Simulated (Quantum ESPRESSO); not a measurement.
# Angle-resolved view of monolayer H-MoSe2, part 2 of 11

Aim: the bands that angle-resolved photoemission would see on monolayer H-MoSe2, and the vacuum level.

From the literature, measured:
- Band energy, valence band maximum at K minus that at Gamma: 0.44 eV (micro-ARPES; exfoliated monolayer, graphene cap, graphite support; 110 K; Monolayer on graphite with graphene cap; analyzer energy resolution about 50 meV). “Determination of band offsets, hybridization, and exciton binding in 2D semiconductor heterostructures”, 2017, pmc:5298850.
- Spin–orbit splitting, valence band splitting at K: 180 meV (ARPES (earlier work); monolayer MoSe2; rounded literature value quoted for comparison). Quoted in “Electronic Structure, Surface Doping, and Optical Response in Epitaxial WSe2 Thin Films”, 2016, arxiv:1603.06308.
- Spin–orbit splitting, A-B splitting at K, earlier experiment: 180 meV (angle-resolved photoemission and absorption; quoted from earlier work; literature value quoted for comparison, from another sample; combines photoemission and absorption). Quoted in “Anomalous valley polarization in monolayer MoSe2”, 2015, arxiv:1503.08631.

Quantum ESPRESSO 7.5; DFT, PBE, plane waves, ultrasoft GBRV pseudopotentials, scalar-relativistic (the session's first sound run).

So far, gap on the k-mesh (eV): step 2 (the crystal that the slab is cut from: self-consistent run) 0.884.

The database entry behind the starting cell has ideal inner coordinates that were not refined, so it need not match the best structure at ambient conditions.

## (3) The crystal that the slab is cut from: levels for the DOS

The levels for the density of states are solved on the fixed potential, without another SCF cycle.

Contents of nscf.in:

```
&control
  calculation = 'nscf'
  prefix = 'pes'
  outdir = './tmp'
  pseudo_dir = './pp'
  verbosity = 'high'
/
&system
  ibrav = 0
  nat = 6
  ntyp = 2
  ecutwfc = 40.0
  ecutrho = 200.0
  occupations = 'smearing'
  nbnd = 38
  smearing = 'fd'
  degauss = 0.00147
/
&electrons
  conv_thr = 6e-09
  mixing_beta = 0.5
  electron_maxstep = 120
  diago_full_acc = .true.
/
ATOMIC_SPECIES
Mo 95.9500 mo_pbe_v1.uspp.F.UPF
Se 78.9710 se_pbe_v1.uspp.F.UPF
CELL_PARAMETERS angstrom
 3.288000000 0.000000000 0.000000000
 -1.644000000 2.847491528 0.000000000
 0.000000000 0.000000000 12.900000000
ATOMIC_POSITIONS crystal
Mo 0.666666667 0.333333333 0.750000000
Mo 0.333333333 0.666666667 0.250000000
Se 0.666666667 0.333333333 0.375000000
Se 0.333333333 0.666666667 0.875000000
Se 0.666666667 0.333333333 0.125000000
Se 0.333333333 0.666666667 0.625000000
K_POINTS automatic
12 12 4 0 0 0
```

Command:

```console
$ OMP_NUM_THREADS=1 mpirun -n 8 pw.x -nk 8 -in nscf.in > nscf.out
```

Log:

```text
[banner, memory and clock lines left out]
Program PWSCF v.7.5 starts

          URL

     Atomic positions and unit cell read from directory:
     ./tmp/pes.save/

     Message from routine setup:
     using ibrav=0 with symmetry is DISCOURAGED, use correct ibrav instead

     G-vector sticks info

     bravais-lattice index     =            0
     lattice parameter (alat)  =       6.2134  a.u.
     unit-cell volume          =     815.0431 (a.u.)^3
     number of atoms/cell      =            6
     number of atomic types    =            2
     number of electrons       =        52.00
     number of Kohn-Sham states=           38
     kinetic-energy cutoff     =      40.0000  Ry
     charge density cutoff     =     200.0000  Ry
     Exchange-correlation= SLA  PW   PBE  PBE
                           (   1   4   3   4   0   0   0)

     celldm(1)=   6.213419  celldm(2)=   0.000000  celldm(3)=   0.000000
     celldm(4)=   0.000000  celldm(5)=   0.000000  celldm(6)=   0.000000

     crystal axes: (cart. coord. in units of alat)
               a(1) = (   1.000000   0.000000   0.000000 )
               a(2) = (  -0.500000   0.866025   0.000000 )
               a(3) = (   0.000000   0.000000   3.923358 )

     reciprocal axes: (cart. coord. in units 2 pi/alat)
               b(1) = (  1.000000  0.577350 -0.000000 )
               b(2) = (  0.000000  1.154701  0.000000 )
               b(3) = (  0.000000 -0.000000  0.254884 )

     PseudoPot. # 1 for Mo read from file:
     ./pp/mo_pbe_v1.uspp.F.UPF
     Pseudo is Ultrasoft + core correction, Zval = 14.0
     Generated by new atomic code, or converted to UPF format
     Using radial grid of  889 points,  6 beta functions with:
                l(1) =   0
                l(2) =   0
                l(3) =   1
                l(4) =   1
                l(5) =   2
                l(6) =   2
     Q(r) pseudized with  6 coefficients,  rinner =    1.000   1.000   1.000
                                                       1.000   1.000

     PseudoPot. # 2 for Se read from file:
     ./pp/se_pbe_v1.uspp.F.UPF
     Pseudo is Ultrasoft + core correction, Zval =  6.0
     Generated by new atomic code, or converted to UPF format
     Using radial grid of  877 points,  6 beta functions with:
                l(1) =   0
                l(2) =   0
                l(3) =   1
                l(4) =   1
                l(5) =   2
                l(6) =   2
     Q(r) pseudized with  8 coefficients,  rinner =    1.300   1.300   1.300
                                                       1.300   1.300

     atomic species   valence    mass     pseudopotential
     Mo               14.00    95.95000     Mo( 1.00)
     Se                6.00    78.97100     Se( 1.00)

     24 Sym. Ops., with inversion, found (12 have fractional translation)

                                    s                        frac. trans.

      isym =  1     identity

 cryst.   s( 1) = (     1          0          0      )
                  (     0          1          0      )
                  (     0          0          1      )

 cart.    s( 1) = (  1.0000000  0.0000000  0.0000000 )
                  (  0.0000000  1.0000000  0.0000000 )
                  (  0.0000000  0.0000000  1.0000000 )

      isym =  2     180 deg rotation - cart. axis [0,0,1]

 cryst.   s( 2) = (    -1          0          0      )    f =(  0.0000000 )
                  (     0         -1          0      )       (  0.0000000 )
                  (     0          0          1      )       ( -0.5000000 )

 cart.    s( 2) = ( -1.0000000  0.0000000  0.0000000 )    f =( -0.0000000 )
                  (  0.0000000 -1.0000000  0.0000000 )       (  0.0000000 )
                  (  0.0000000  0.0000000  1.0000000 )       ( -1.9616788 )

      isym =  3     180 deg rotation - cart. axis [0,1,0]

 cryst.   s( 3) = (    -1          0          0      )    f =( -0.0000000 )
                  (     1          1          0      )       (  0.0000000 )
                  (     0          0         -1      )       ( -0.5000000 )

 cart.    s( 3) = ( -1.0000000  0.0000000  0.0000000 )    f =( -0.0000000 )
                  (  0.0000000  1.0000000  0.0000000 )       (  0.0000000 )
                  (  0.0000000  0.0000000 -1.0000000 )       ( -1.9616788 )

      isym =  4     180 deg rotation - cart. axis [1,0,0]

 cryst.   s( 4) = (     1          0          0      )
                  (    -1         -1          0      )
                  (     0          0         -1      )

 cart.    s( 4) = (  1.0000000  0.0000000  0.0000000 )
                  (  0.0000000 -1.0000000  0.0000000 )
                  (  0.0000000  0.0000000 -1.0000000 )

      isym =  5      60 deg rotation - cryst. axis [0,0,1]

 cryst.   s( 5) = (     1          1          0      )    f =( -0.0000000 )
                  (    -1          0          0      )       (  0.0000000 )
                  (     0          0          1      )       ( -0.5000000 )

 cart.    s( 5) = (  0.5000000 -0.8660254  0.0000000 )    f =( -0.0000000 )
                  (  0.8660254  0.5000000  0.0000000 )       (  0.0000000 )
                  (  0.0000000  0.0000000  1.0000000 )       ( -1.9616788 )

      isym =  6      60 deg rotation - cryst. axis [0,0,-1]

 cryst.   s( 6) = (     0         -1          0      )    f =( -0.0000000 )
                  (     1          1          0      )       (  0.0000000 )
                  (     0          0          1      )       ( -0.5000000 )

 cart.    s( 6) = (  0.5000000  0.8660254  0.0000000 )    f =( -0.0000000 )
                  ( -0.8660254  0.5000000  0.0000000 )       (  0.0000000 )
                  (  0.0000000  0.0000000  1.0000000 )       ( -1.9616788 )

      isym =  7     120 deg rotation - cryst. axis [0,0,1]

 cryst.   s( 7) = (     0          1          0      )
                  (    -1         -1          0      )
                  (     0          0          1      )

 cart.    s( 7) = ( -0.5000000 -0.8660254  0.0000000 )
                  (  0.8660254 -0.5000000  0.0000000 )
                  (  0.0000000  0.0000000  1.0000000 )

      isym =  8     120 deg rotation - cryst. axis [0,0,-1]

 cryst.   s( 8) = (    -1         -1          0      )
                  (     1          0          0      )
                  (     0          0          1      )

 cart.    s( 8) = ( -0.5000000  0.8660254  0.0000000 )
                  ( -0.8660254 -0.5000000  0.0000000 )
                  (  0.0000000  0.0000000  1.0000000 )

      isym =  9     180 deg rotation - cryst. axis [1,-1,0]

 cryst.   s( 9) = (     0         -1          0      )    f =(  0.0000000 )
[...]
13.6360  13.6360  15.9377  16.3220  18.6461  18.8246

     occupation numbers
     1.0000   1.0000   1.0000   1.0000   1.0000   1.0000   1.0000   1.0000
     1.0000   1.0000   1.0000   1.0000   1.0000   1.0000   1.0000   1.0000
     1.0000   1.0000   1.0000   1.0000   1.0000   1.0000   1.0000   1.0000
     1.0000   1.0000   0.0000   0.0000   0.0000   0.0000   0.0000   0.0000
     0.0000   0.0000   0.0000   0.0000   0.0000   0.0000

          k = 0.0000 0.0000 0.0637 (  3499 PWs)   bands (ev):

   -50.5483 -50.5483 -24.7195 -24.7195 -24.5463 -24.5463 -24.5463 -24.5463
    -4.2961  -4.1351  -3.1480  -2.8890   4.2152   4.9117   7.7485   7.8278
     7.8278   7.8367   7.8367   8.8973   8.8973   8.9247   8.9247   9.1261
    10.2751  10.7216  13.1768  13.1768  13.2107  13.2107  13.4917  13.4917
    13.6135  13.6135  16.0103  16.2801  18.6836  19.0003

     occupation numbers
     1.0000   1.0000   1.0000   1.0000   1.0000   1.0000   1.0000   1.0000
     1.0000   1.0000   1.0000   1.0000   1.0000   1.0000   1.0000   1.0000
     1.0000   1.0000   1.0000   1.0000   1.0000   1.0000   1.0000   1.0000
     1.0000   1.0000   0.0000   0.0000   0.0000   0.0000   0.0000   0.0000
     0.0000   0.0000   0.0000   0.0000   0.0000   0.0000

          k = 0.0000 0.0000-0.1274 (  3482 PWs)   bands (ev):

[...]
13.5562  13.5562  16.1606  16.1606  18.8268  18.8268

     occupation numbers
[...]
0.0000   0.0000   0.0000   0.0000   0.0000   0.0000

          k = 0.0000 0.0962 0.0000 (  3493 PWs)   bands (ev):

[...]
13.4045  13.4914  16.5037  16.8252  18.8882  19.1967

     occupation numbers
[...]
0.0000   0.0000   0.0000   0.0000   0.0000   0.0000

          k = 0.0000 0.0962 0.0637 (  3485 PWs)   bands (ev):

[...]
13.4172  13.4786  16.5636  16.7898  19.0229  19.2823

     occupation numbers
[...]
0.0000   0.0000   0.0000   0.0000   0.0000   0.0000

          k = 0.0000 0.0962-0.1274 (  3498 PWs)   bands (ev):

[...]
13.4479  13.4479  16.6891  16.6891  19.3430  19.3430

     occupation numbers
[...]
0.0000   0.0000   0.0000   0.0000   0.0000   0.0000

          k = 0.0000 0.1925 0.0000 (  3469 PWs)   bands (ev):

[...]
13.6408  13.8120  17.4413  17.8799  19.1352  19.6644

     occupation numbers
[...]
0.0000   0.0000   0.0000   0.0000   0.0000   0.0000

          k = 0.0000 0.1925 0.0637 (  3475 PWs)   bands (ev):

[...]
13.6749  13.7930  17.5203  17.8322  19.1762  19.5524

     occupation numbers
[...]
0.0000   0.0000   0.0000   0.0000   0.0000   0.0000

          k = 0.0000 0.1925-0.1274 (  3464 PWs)   bands (ev):

[...]
occupation numbers
[...]
k = 0.0000 0.2887 0.0000 (  3459 PWs)   bands (ev):

[...]
occupation numbers
[...]
k = 0.0000 0.2887 0.0637 (  3473 PWs)   bands (ev):

[...]
occupation numbers
[...]
k = 0.0000 0.2887-0.1274 (  3496 PWs)   bands (ev):

[...]
occupation numbers
[...]
k = 0.0000 0.3849 0.0000 (  3487 PWs)   bands (ev):

[...]
occupation numbers
[...]
k = 0.0000 0.3849 0.0637 (  3486 PWs)   bands (ev):

[...]
occupation numbers
[...]
k = 0.0000 0.3849-0.1274 (  3480 PWs)   bands (ev):

[...]
occupation numbers
[...]
k = 0.0000 0.4811 0.0000 (  3482 PWs)   bands (ev):

[...]
occupation numbers
[...]
k = 0.0000 0.4811 0.0637 (  3482 PWs)   bands (ev):

[...]
k = 0.0000 0.4811-0.1274 (  3490 PWs)   bands (ev):

[...]
k = 0.0000-0.5774 0.0000 (  3508 PWs)   bands (ev):

[...]
k = 0.0000-0.5774 0.0637 (  3472 PWs)   bands (ev):

[...]
k = 0.0000-0.5774-0.1274 (  3504 PWs)   bands (ev):

[...]
k = 0.0833 0.1443 0.0000 (  3489 PWs)   bands (ev):

[...]
k = 0.0833 0.1443 0.0637 (  3476 PWs)   bands (ev):

[...]
k = 0.0833 0.1443-0.1274 (  3482 PWs)   bands (ev):

[...]
k = 0.0833 0.2406 0.0000 (  3483 PWs)   bands (ev):

[...]
k = 0.0833 0.2406 0.0637 (  3483 PWs)   bands (ev):

[...]
k = 0.0833 0.2406-0.1274 (  3480 PWs)   bands (ev):

[...]
k = 0.0833 0.3368-0.1274 (  3482 PWs)   bands (ev):

[...]
k = 0.0833 0.4330-0.1274 (  3482 PWs)   bands (ev):

[...]
k = 0.0833 0.5292-0.1274 (  3482 PWs)   bands (ev):

[...]
k = 0.1667 0.2887-0.1274 (  3484 PWs)   bands (ev):

[...]
k = 0.1667 0.3849-0.1274 (  3484 PWs)   bands (ev):

[...]
k = 0.1667 0.4811-0.1274 (  3476 PWs)   bands (ev):

[...]
k = 0.1667 0.5774 0.0000 (  3482 PWs)   bands (ev):

[...]
k = 0.1667 0.5774 0.0637 (  3482 PWs)   bands (ev):

[...]
k = 0.1667 0.5774-0.1274 (  3490 PWs)   bands (ev):

[...]
k = 0.2500 0.4330 0.0000 (  3474 PWs)   bands (ev):

[...]
k = 0.2500 0.4330 0.0637 (  3474 PWs)   bands (ev):

[...]
occupation numbers
[...]
k = 0.2500 0.4330-0.1274 (  3462 PWs)   bands (ev):

[...]
occupation numbers
[...]
k = 0.2500 0.5292 0.0000 (  3464 PWs)   bands (ev):

[...]
occupation numbers
[...]
k = 0.2500 0.5292 0.0637 (  3469 PWs)   bands (ev):

[...]
occupation numbers
[...]
k = 0.2500 0.5292-0.1274 (  3468 PWs)   bands (ev):

[...]
14.6803  14.6803  16.9390  16.9390  18.1906  18.1906

     occupation numbers
[...]
0.0000   0.0000   0.0000   0.0000   0.0000   0.0000

          k = 0.3333 0.5774 0.0000 (  3456 PWs)   bands (ev):

[...]
14.8333  14.8333  16.1100  17.4294  17.4294  17.8612

     occupation numbers
[...]
0.0000   0.0000   0.0000   0.0000   0.0000   0.0000

          k = 0.3333 0.5774 0.0637 (  3462 PWs)   bands (ev):

[...]
14.7888  14.7888  16.3660  17.5633  17.5958  17.5958

     occupation numbers
[...]
0.0000   0.0000   0.0000   0.0000   0.0000   0.0000

          k = 0.3333 0.5774-0.1274 (  3492 PWs)   bands (ev):

   -50.5198 -50.5198 -24.7579 -24.7579 -24.7193 -24.7193 -24.6509 -24.6509
    -2.1201  -2.1201  -1.9751  -1.9751   4.9497   4.9497   5.5412   5.5412
     6.0978   6.0978   6.5134   6.5134   7.4279   7.4279   8.1599   8.1599
    10.1775  10.1775  11.6525  11.6525  12.9734  12.9734  13.4847  13.4847
    14.7447  14.7447  16.9480  16.9480  17.8081  17.8081

     occupation numbers
     1.0000   1.0000   1.0000   1.0000   1.0000   1.0000   1.0000   1.0000
     1.0000   1.0000   1.0000   1.0000   1.0000   1.0000   1.0000   1.0000
     1.0000   1.0000   1.0000   1.0000   1.0000   1.0000   1.0000   1.0000
     1.0000   1.0000   0.0000   0.0000   0.0000   0.0000   0.0000   0.0000
     0.0000   0.0000   0.0000   0.0000   0.0000   0.0000

     the Fermi energy is    11.1187 ev
     (compare with:    11.1890 eV, computed in scf)

     XML data file, pseudopotentials, collected wavefunctions

                                        0.00s GPU  (     676 calls)
```

It took 41 s on 8 MPI ranks of Arm Neoverse V1, shared host.

This step gave:

| Property | Result |
| --- | --- |
| Fermi energy | 11.12 eV |

(Part 2 of 11 ends here.)

[Logs are printed without paths, hosts, clocks, repeated set-up lines and the standing remarks that a program may print on its own settings, such as how far it seeks lower states.]

[Hosts, paths, dates, database ids (printed as entryN), source tags and the programs' standing remarks are cut or masked in the printed files.]

[Maps of the electrostatic potential energy from the unnamed code leave out the sawtooth potential of an applied field or a dipole correction, so their vacuum need not be flat; work functions include it.]
